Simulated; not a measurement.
# Magnetic state of NdCoAsO from several starts, part 3 of 3

Wanted: the moments of NdCoAsO and the energy of each order that was tried.

Plane-wave spin-polarised DFT; first run at PBE with U = 6 eV on Nd f; each input names its own settings.

So far. Step 7 (Run 6 (antiferro q=(0,0,1/2) +−+−+−+−)): The run ends antiferromagnetic, with moments up to 2.88 μB, 0.0687 meV an atom below the first run in free energy. Step 8 (Order 7, typed as ferro ++++): The run ends ferromagnetic, with moments up to 2.88 μB.

In doubt: a part-filled 4f shell, where there is one, can sit in one of many states (steps 9, 10, 11), so energies may not be the lowest and differences between runs may mislead; warnings of the run leave room for a lower electronic state (step 10), so energies may not be the lowest and differences between runs may mislead.

### Step 9. Start 8: antiferro q=(1/2,1/2,0) +−+−+−+−

Level of this step: PBE with U = 6 eV on Nd f; plane-wave spin-polarised DFT, collinear, default PAW files, self-consistent single point.

An open shell under U can end in several orbital states, so this order is run again from the occupation matrices of the lowest run so far.

Contents of input.yaml:

```yaml
crystal:
  lattice:
    - [8.131332, 0.0, 0.0]
    - [4.065666, 4.065666, 0.0]
    - [0.0, 0.0, 8.066284]
  atoms:
    - { symbol: Nd, position: [0.75, 0.5, 0.854767], spin: 3.0 }
    - { symbol: Nd, position: [0.25, 0.5, 0.854767], spin: -3.0 }
    - { symbol: Nd, position: [0.25, 0.0, 0.145233], spin: 3.0 }
    - { symbol: Nd, position: [0.75, 0.0, 0.145233], spin: -3.0 }
    - { symbol: Co, position: [0.0, 0.5, 0.5], spin: 2.0 }
    - { symbol: Co, position: [0.5, 0.5, 0.5], spin: -2.0 }
    - { symbol: Co, position: [0.0, 0.0, 0.5], spin: 2.0 }
    - { symbol: Co, position: [0.5, 0.0, 0.5], spin: -2.0 }
    - { symbol: As, position: [0.75, 0.5, 0.364] }
    - { symbol: As, position: [0.25, 0.5, 0.364] }
    - { symbol: As, position: [0.25, 0.0, 0.636] }
    - { symbol: As, position: [0.75, 0.0, 0.636] }
    - { symbol: O, position: [0.0, 0.5, 0.0] }
    - { symbol: O, position: [0.5, 0.5, 0.0] }
    - { symbol: O, position: [0.0, 0.0, 0.0] }
    - { symbol: O, position: [0.5, 0.0, 0.0] }
magnetization:
  spin_polarized: true
kpoints:
  mp_grid: { grid: [4, 8, 4] }
hamiltonian:
  xc: pbe
  hubbard:
    occupation_matrices:
      a0_more:
        matrix:
          - [0.2892, 0.0, 0.0, 0.0, 0.4404, 0.0, 0.0]
          - [0.0, 0.5592, 0.4259, 0.0, 0.0, -0.2075, -0.1174]
          - [0.0, 0.4259, 0.5592, 0.0, 0.0, 0.1174, 0.2075]
          - [0.0, 0.0, 0.0, 0.0285, 0.0, 0.0, 0.0]
          - [0.4404, 0.0, 0.0, 0.0, 0.7171, 0.0, 0.0]
          - [0.0, -0.2075, 0.1174, 0.0, 0.0, 0.4471, 0.4232]
          - [0.0, -0.1174, 0.2075, 0.0, 0.0, 0.4232, 0.4471]
      a0_less:
        matrix:
          - [0.0099, 0.0, 0.0, 0.0, -0.0005, 0.0, 0.0]
          - [0.0, 0.0083, -0.0004, 0.0, 0.0, -0.0011, 0.0001]
          - [0.0, -0.0004, 0.0083, 0.0, 0.0, -0.0001, 0.0011]
          - [0.0, 0.0, 0.0, 0.0216, 0.0, 0.0, 0.0]
          - [-0.0005, 0.0, 0.0, 0.0, 0.0098, 0.0, 0.0]
          - [0.0, -0.0011, -0.0001, 0.0, 0.0, 0.012, -0.0006]
          - [0.0, 0.0001, 0.0011, 0.0, 0.0, -0.0006, 0.012]
      a1_more:
        matrix:
          - [0.2892, 0.0, 0.0, 0.0, 0.4404, 0.0, 0.0]
          - [0.0, 0.5592, 0.4259, 0.0, 0.0, -0.2075, -0.1174]
          - [0.0, 0.4259, 0.5592, 0.0, 0.0, 0.1174, 0.2075]
          - [0.0, 0.0, 0.0, 0.0285, 0.0, 0.0, 0.0]
          - [0.4404, 0.0, 0.0, 0.0, 0.7171, 0.0, 0.0]
          - [0.0, -0.2075, 0.1174, 0.0, 0.0, 0.4471, 0.4232]
          - [0.0, -0.1174, 0.2075, 0.0, 0.0, 0.4232, 0.4471]
      a1_less:
        matrix:
          - [0.0099, 0.0, 0.0, 0.0, -0.0005, 0.0, 0.0]
          - [0.0, 0.0083, -0.0004, 0.0, 0.0, -0.0011, 0.0001]
          - [0.0, -0.0004, 0.0083, 0.0, 0.0, -0.0001, 0.0011]
          - [0.0, 0.0, 0.0, 0.0216, 0.0, 0.0, 0.0]
          - [-0.0005, 0.0, 0.0, 0.0, 0.0098, 0.0, 0.0]
          - [0.0, -0.0011, -0.0001, 0.0, 0.0, 0.012, -0.0006]
          - [0.0, 0.0001, 0.0011, 0.0, 0.0, -0.0006, 0.012]
    sites:
      - { site: 0, l: f, u_eff: 6.0, starting_ns: [{ spin: up, occupation_matrix: a0_more }, { spin: down, occupation_matrix: a0_less }] }
      - { site: 1, l: f, u_eff: 6.0, starting_ns: [{ spin: up, occupation_matrix: a0_less }, { spin: down, occupation_matrix: a0_more }] }
      - { site: 2, l: f, u_eff: 6.0, starting_ns: [{ spin: up, occupation_matrix: a1_more }, { spin: down, occupation_matrix: a1_less }] }
      - { site: 3, l: f, u_eff: 6.0, starting_ns: [{ spin: up, occupation_matrix: a1_less }, { spin: down, occupation_matrix: a1_more }] }
scf:
  occupations: { method: fermi_dirac, width: 0.1 }
  lower_state_search: "off"
checkpoint:
  write: ground.run
  compress: false
  write_wavefunctions: false
  write_every: 100000
```

Command:

```bash
$ dft run input.yaml --threads 4 --pin off --max-ram 8192MiB --backend cpu --events-out ev --progress --plain --runs-dir out
```

Numbers of over 12 decimals in the logs are rounded to 6 here.

What it wrote:

```text
[...]
Crystal: 16 atoms, lattice volume = 266.666 Å³
Basis set: ecut = 420 eV, 5255 PW (Γ)
Bands: 137, of which v1, the nominal top of the filled ones, is band 104 counted from 1 (103 counted from 0)
Symmetry: 4 space group operations
[...]
k-points: 46 of 128
[...]
Starting moments: Σ|m| = 20 μB on 8 of 16 sites
[...]
Free energy (F): -71537.796380 eV
[...]
Internal energy: -71537.533307 eV  (E = F + TS)
E sigma→0 (E₀):  -71537.664844 eV
Entropy (-TS):   -0.263072 eV (-16.442 meV/atom)
Fermi energy:    13.758311 eV
[...]
--- Specified on-site occupations, and those of the state reported ---
  electrons in the specified blocks: 12.5172 specified, 12.5166 found
[...]
Occupation matrices written to <dir>
[key lines of the parts left out:]
SCF converged after 28 iterations
Magnetization: 0.0000 μB (104.0000 up, 104.0000 down)
```

Wall time 70 s (4 threads of Arm Neoverse V2, shared host); peak memory 3 GiB; 4.6 min of CPU time.

The run ends antiferromagnetic, with moments up to 2.88 μB, 3.76 meV an atom above the first run in free energy.

It ends on the same state as the earlier run of this order.

### Step 10. Start 9: antiferro +−+−

The same order again, its shells started from the orbital state of the lowest run.

input.yaml, as its differences from that of step 9:

```diff
@@ -2,22 +2,14 @@
   lattice:
-    - [8.131332, 0.0, 0.0]
-    - [4.065666, 4.065666, 0.0]
+    - [4.065666, 0.0, 0.0]
+    - [0.0, 4.065666, 0.0]
     - [0.0, 0.0, 8.066284]
   atoms:
-    - { symbol: Nd, position: [0.75, 0.5, 0.854767], spin: 3.0 }
-    - { symbol: Nd, position: [0.25, 0.5, 0.854767], spin: -3.0 }
-    - { symbol: Nd, position: [0.25, 0.0, 0.145233], spin: 3.0 }
-    - { symbol: Nd, position: [0.75, 0.0, 0.145233], spin: -3.0 }
-    - { symbol: Co, position: [0.0, 0.5, 0.5], spin: 2.0 }
-    - { symbol: Co, position: [0.5, 0.5, 0.5], spin: -2.0 }
-    - { symbol: Co, position: [0.0, 0.0, 0.5], spin: 2.0 }
-    - { symbol: Co, position: [0.5, 0.0, 0.5], spin: -2.0 }
-    - { symbol: As, position: [0.75, 0.5, 0.364] }
-    - { symbol: As, position: [0.25, 0.5, 0.364] }
-    - { symbol: As, position: [0.25, 0.0, 0.636] }
-    - { symbol: As, position: [0.75, 0.0, 0.636] }
-    - { symbol: O, position: [0.0, 0.5, 0.0] }
+    - { symbol: Nd, position: [0.0, 0.5, 0.854767], spin: 3.0 }
+    - { symbol: Nd, position: [0.5, 0.0, 0.145233], spin: -3.0 }
+    - { symbol: Co, position: [0.5, 0.5, 0.5], spin: 2.0 }
+    - { symbol: Co, position: [0.0, 0.0, 0.5], spin: -2.0 }
+    - { symbol: As, position: [0.0, 0.5, 0.364] }
+    - { symbol: As, position: [0.5, 0.0, 0.636] }
     - { symbol: O, position: [0.5, 0.5, 0.0] }
     - { symbol: O, position: [0.0, 0.0, 0.0] }
-    - { symbol: O, position: [0.5, 0.0, 0.0] }
 magnetization:
@@ -25,3 +17,3 @@
 kpoints:
-  mp_grid: { grid: [4, 8, 4] }
+  mp_grid: { grid: [8, 8, 4] }
 hamiltonian:
@@ -68,5 +60,3 @@
       - { site: 0, l: f, u_eff: 6.0, starting_ns: [{ spin: up, occupation_matrix: a0_more }, { spin: down, occupation_matrix: a0_less }] }
-      - { site: 1, l: f, u_eff: 6.0, starting_ns: [{ spin: up, occupation_matrix: a0_less }, { spin: down, occupation_matrix: a0_more }] }
-      - { site: 2, l: f, u_eff: 6.0, starting_ns: [{ spin: up, occupation_matrix: a1_more }, { spin: down, occupation_matrix: a1_less }] }
-      - { site: 3, l: f, u_eff: 6.0, starting_ns: [{ spin: up, occupation_matrix: a1_less }, { spin: down, occupation_matrix: a1_more }] }
+      - { site: 1, l: f, u_eff: 6.0, starting_ns: [{ spin: up, occupation_matrix: a1_less }, { spin: down, occupation_matrix: a1_more }] }
 scf:
```

What it wrote:

```text
[...]
Crystal: 8 atoms, lattice volume = 133.333 Å³
Basis set: ecut = 420 eV, 2619 PW (Γ)
Bands: 69, of which v1, the nominal top of the filled ones, is band 52 counted from 1 (51 counted from 0)
Symmetry: 2 space group operations
k-points: 102 of 256 (time reversal used)
[...]
Starting moments: Σ|m| = 10 μB on 4 of 8 sites
[...]
Free energy (F): -35768.893540 eV
[...]
Internal energy: -35768.746347 eV  (E = F + TS)
E sigma→0 (E₀):  -35768.819943 eV
Entropy (-TS):   -0.147194 eV (-18.399 meV/atom)
Fermi energy:    13.749331 eV
[...]
--- Specified on-site occupations, and those of the state reported ---
  electrons in the specified blocks: 6.2586 specified, 6.2582 found
[...]
Occupation matrices written to <dir>
[key lines of the parts left out:]
SCF converged after 29 iterations
Magnetization: -0.0002 μB (51.9999 up, 52.0001 down)
```

Elapsed: 2.1 min, on 4 threads; peak memory 1.8 GiB.

The run ends antiferromagnetic, with moments up to 2.88 μB; some typed moments fell under 0.15 μB, 4.34 meV an atom above the first run in free energy.

It ends on the same state as the earlier run of this order.

### Step 11. Order 10, typed as antiferro q=(0,0,1/2) +−−++−−+

The same order again, its shells started from the orbital state of the lowest run.

input.yaml, as its differences from that of step 10:

```diff
@@ -4,12 +4,20 @@
     - [0.0, 4.065666, 0.0]
-    - [0.0, 0.0, 8.066284]
+    - [0.0, 0.0, 16.132568]
   atoms:
-    - { symbol: Nd, position: [0.0, 0.5, 0.854767], spin: 3.0 }
-    - { symbol: Nd, position: [0.5, 0.0, 0.145233], spin: -3.0 }
-    - { symbol: Co, position: [0.5, 0.5, 0.5], spin: 2.0 }
-    - { symbol: Co, position: [0.0, 0.0, 0.5], spin: -2.0 }
-    - { symbol: As, position: [0.0, 0.5, 0.364] }
-    - { symbol: As, position: [0.5, 0.0, 0.636] }
+    - { symbol: Nd, position: [0.0, 0.5, 0.4273835], spin: 3.0 }
+    - { symbol: Nd, position: [0.0, 0.5, 0.9273835], spin: -3.0 }
+    - { symbol: Nd, position: [0.5, 0.0, 0.0726165], spin: -3.0 }
+    - { symbol: Nd, position: [0.5, 0.0, 0.5726165], spin: 3.0 }
+    - { symbol: Co, position: [0.5, 0.5, 0.25], spin: 2.0 }
+    - { symbol: Co, position: [0.5, 0.5, 0.75], spin: -2.0 }
+    - { symbol: Co, position: [0.0, 0.0, 0.25], spin: -2.0 }
+    - { symbol: Co, position: [0.0, 0.0, 0.75], spin: 2.0 }
+    - { symbol: As, position: [0.0, 0.5, 0.182] }
+    - { symbol: As, position: [0.0, 0.5, 0.682] }
+    - { symbol: As, position: [0.5, 0.0, 0.318] }
+    - { symbol: As, position: [0.5, 0.0, 0.818] }
     - { symbol: O, position: [0.5, 0.5, 0.0] }
+    - { symbol: O, position: [0.5, 0.5, 0.5] }
     - { symbol: O, position: [0.0, 0.0, 0.0] }
+    - { symbol: O, position: [0.0, 0.0, 0.5] }
 magnetization:
@@ -17,3 +25,3 @@
 kpoints:
-  mp_grid: { grid: [8, 8, 4] }
+  mp_grid: { grid: [8, 8, 2] }
 hamiltonian:
@@ -60,3 +68,5 @@
       - { site: 0, l: f, u_eff: 6.0, starting_ns: [{ spin: up, occupation_matrix: a0_more }, { spin: down, occupation_matrix: a0_less }] }
-      - { site: 1, l: f, u_eff: 6.0, starting_ns: [{ spin: up, occupation_matrix: a1_less }, { spin: down, occupation_matrix: a1_more }] }
+      - { site: 1, l: f, u_eff: 6.0, starting_ns: [{ spin: up, occupation_matrix: a0_less }, { spin: down, occupation_matrix: a0_more }] }
+      - { site: 2, l: f, u_eff: 6.0, starting_ns: [{ spin: up, occupation_matrix: a1_less }, { spin: down, occupation_matrix: a1_more }] }
+      - { site: 3, l: f, u_eff: 6.0, starting_ns: [{ spin: up, occupation_matrix: a1_more }, { spin: down, occupation_matrix: a1_less }] }
 scf:
```

What it wrote:

```text
[...]
Crystal: 16 atoms, lattice volume = 266.666 Å³
Basis set: ecut = 420 eV, 5229 PW (Γ)
Bands: 137, of which v1, the nominal top of the filled ones, is band 104 counted from 1 (103 counted from 0)
Symmetry: 4 space group operations
k-points: 68 of 128
[...]
Starting moments: Σ|m| = 20 μB on 8 of 16 sites
[...]
Free energy (F): -71537.786020 eV
[...]
Internal energy: -71537.491565 eV  (E = F + TS)
E sigma→0 (E₀):  -71537.638793 eV
Entropy (-TS):   -0.294455 eV (-18.403 meV/atom)
Fermi energy:    13.749410 eV
[...]
--- Specified on-site occupations, and those of the state reported ---
  electrons in the specified blocks: 12.5172 specified, 12.5165 found
[...]
Occupation matrices written to <dir>
[key lines of the parts left out:]
SCF converged after 23 iterations
Magnetization: 0.0000 μB (104.0000 up, 104.0000 down)
```

Elapsed: 91 s, on 4 threads; peak memory 4 GiB.

The run ends antiferromagnetic, with moments up to 2.88 μB; some typed moments fell under 0.15 μB, 4.41 meV an atom above the first run in free energy.

It ends on the same state as the earlier run of this order.

### Step 12. The states side by side

Lowest of the starts tried; no proof of the ground state; «order kept» is no where a typed moment turned over or fell under 0.15 μB. Ranking, by row:

```csv
typed order,final state,order kept,energy over the lowest (meV an atom),energy (meV a magnetic atom),largest moment (μB),net moment (μB a cell),atoms
"antiferro q=(0,0,1/2) +-+-+-+-",antiferromagnetic,yes,0,0,2.878,0,16
ferro ++++,ferromagnetic,yes,0.069,0.137,2.879,7.08,8
"antiferro q=(1/2,1/2,0) +-+-+-+-",antiferromagnetic,yes,3.83,7.661,2.879,0,16
antiferro +-+-,antiferromagnetic,no,4.411,8.823,2.878,0,8
"antiferro q=(0,0,1/2) +--++--+",antiferromagnetic,no,4.478,8.955,2.878,0,16
```

### Step 13. What came out

| Property | Result |
| --- | --- |
| lowest state found | antiferromagnetic (typed antiferro q=(0,0,1/2) +−+−+−+−) |
| largest site moment in that state | 2.88 μB |
| net moment a cell in that state | 0 μB |
| next state | ferromagnetic, 0.137 meV a magnetic atom higher |

**Reading.** Of the runs that finished, the antiferromagnetic state from the start «antiferro q=(0,0,1/2) +−+−+−+−» lies lowest, with moments up to 2.88 μB, 0.14 meV a magnetic atom below the next, a ferromagnetic state. The two lowest states lie so close that the mesh, the functional or spin–orbit coupling could swap them. 2 of 5 starts lost or turned typed moments, so their energies belong to the state reached, not the one typed. Not in the ranking, since the run did not finish: «antiferro q=(0,1/2,1/2) +−+−+−+−».

Caveats: Only free energies at a smearing of 0.1 eV are compared; with states at the Fermi level the differences shift at zero width. Only the starts of this study were tried; further patterns, canted and longer-period orders are not in the ranking. Computed site moments are spin alone, inside a sphere; measured ones hold the orbital part as well. The cell is a computed entry of a database, at its computed volume; whether it is the phase that this substance takes at low temperature was not checked, so the results belong to this structure alone. The program's own search for lower states was off in the run that this rests on. This state has no gap, for one spin at least. Whether the real crystal is a metal was not checked: correlation or a distortion that this level or cell lacks can open a gap in such compounds, and a U can create order in a metal. Open f shells have many stationary orbital fillings and no spin–orbit coupling acts here, so the state need not be the lowest and spin-only moments miss the orbital part.

Comparison with the measured values:

| quantity | measured | PBE with U = 6 eV on Nd f |
| --- | --- | --- |
| moment (Co) (μB) | 0.26 | 0.53 (+103.6 %) |
| moment (Nd) (μB) | 1.39 | 2.88 (+107.1 %) |

Measured values from arxiv:1001.2713 (2010).

**Verdict.** The moment is off by +103.6 %. The moment is off by +107.1 %. No cell relaxation is part of this session.

[Logs and program files are shortened in this print: banners, set-up blocks, solver, clock and traceback lines can be left out without a mark of their own.]

[Logs are printed without paths, hosts, clocks, repeated set-up lines and the standing remarks that a program may print on its own settings, such as how far it seeks lower states.]

[Hosts, paths, dates, database ids (printed as entryN), source tags and the programs' standing remarks are cut or masked in the printed files.]

[Where a cell is said to come from a database of computed structures, the database is the Materials Project.]
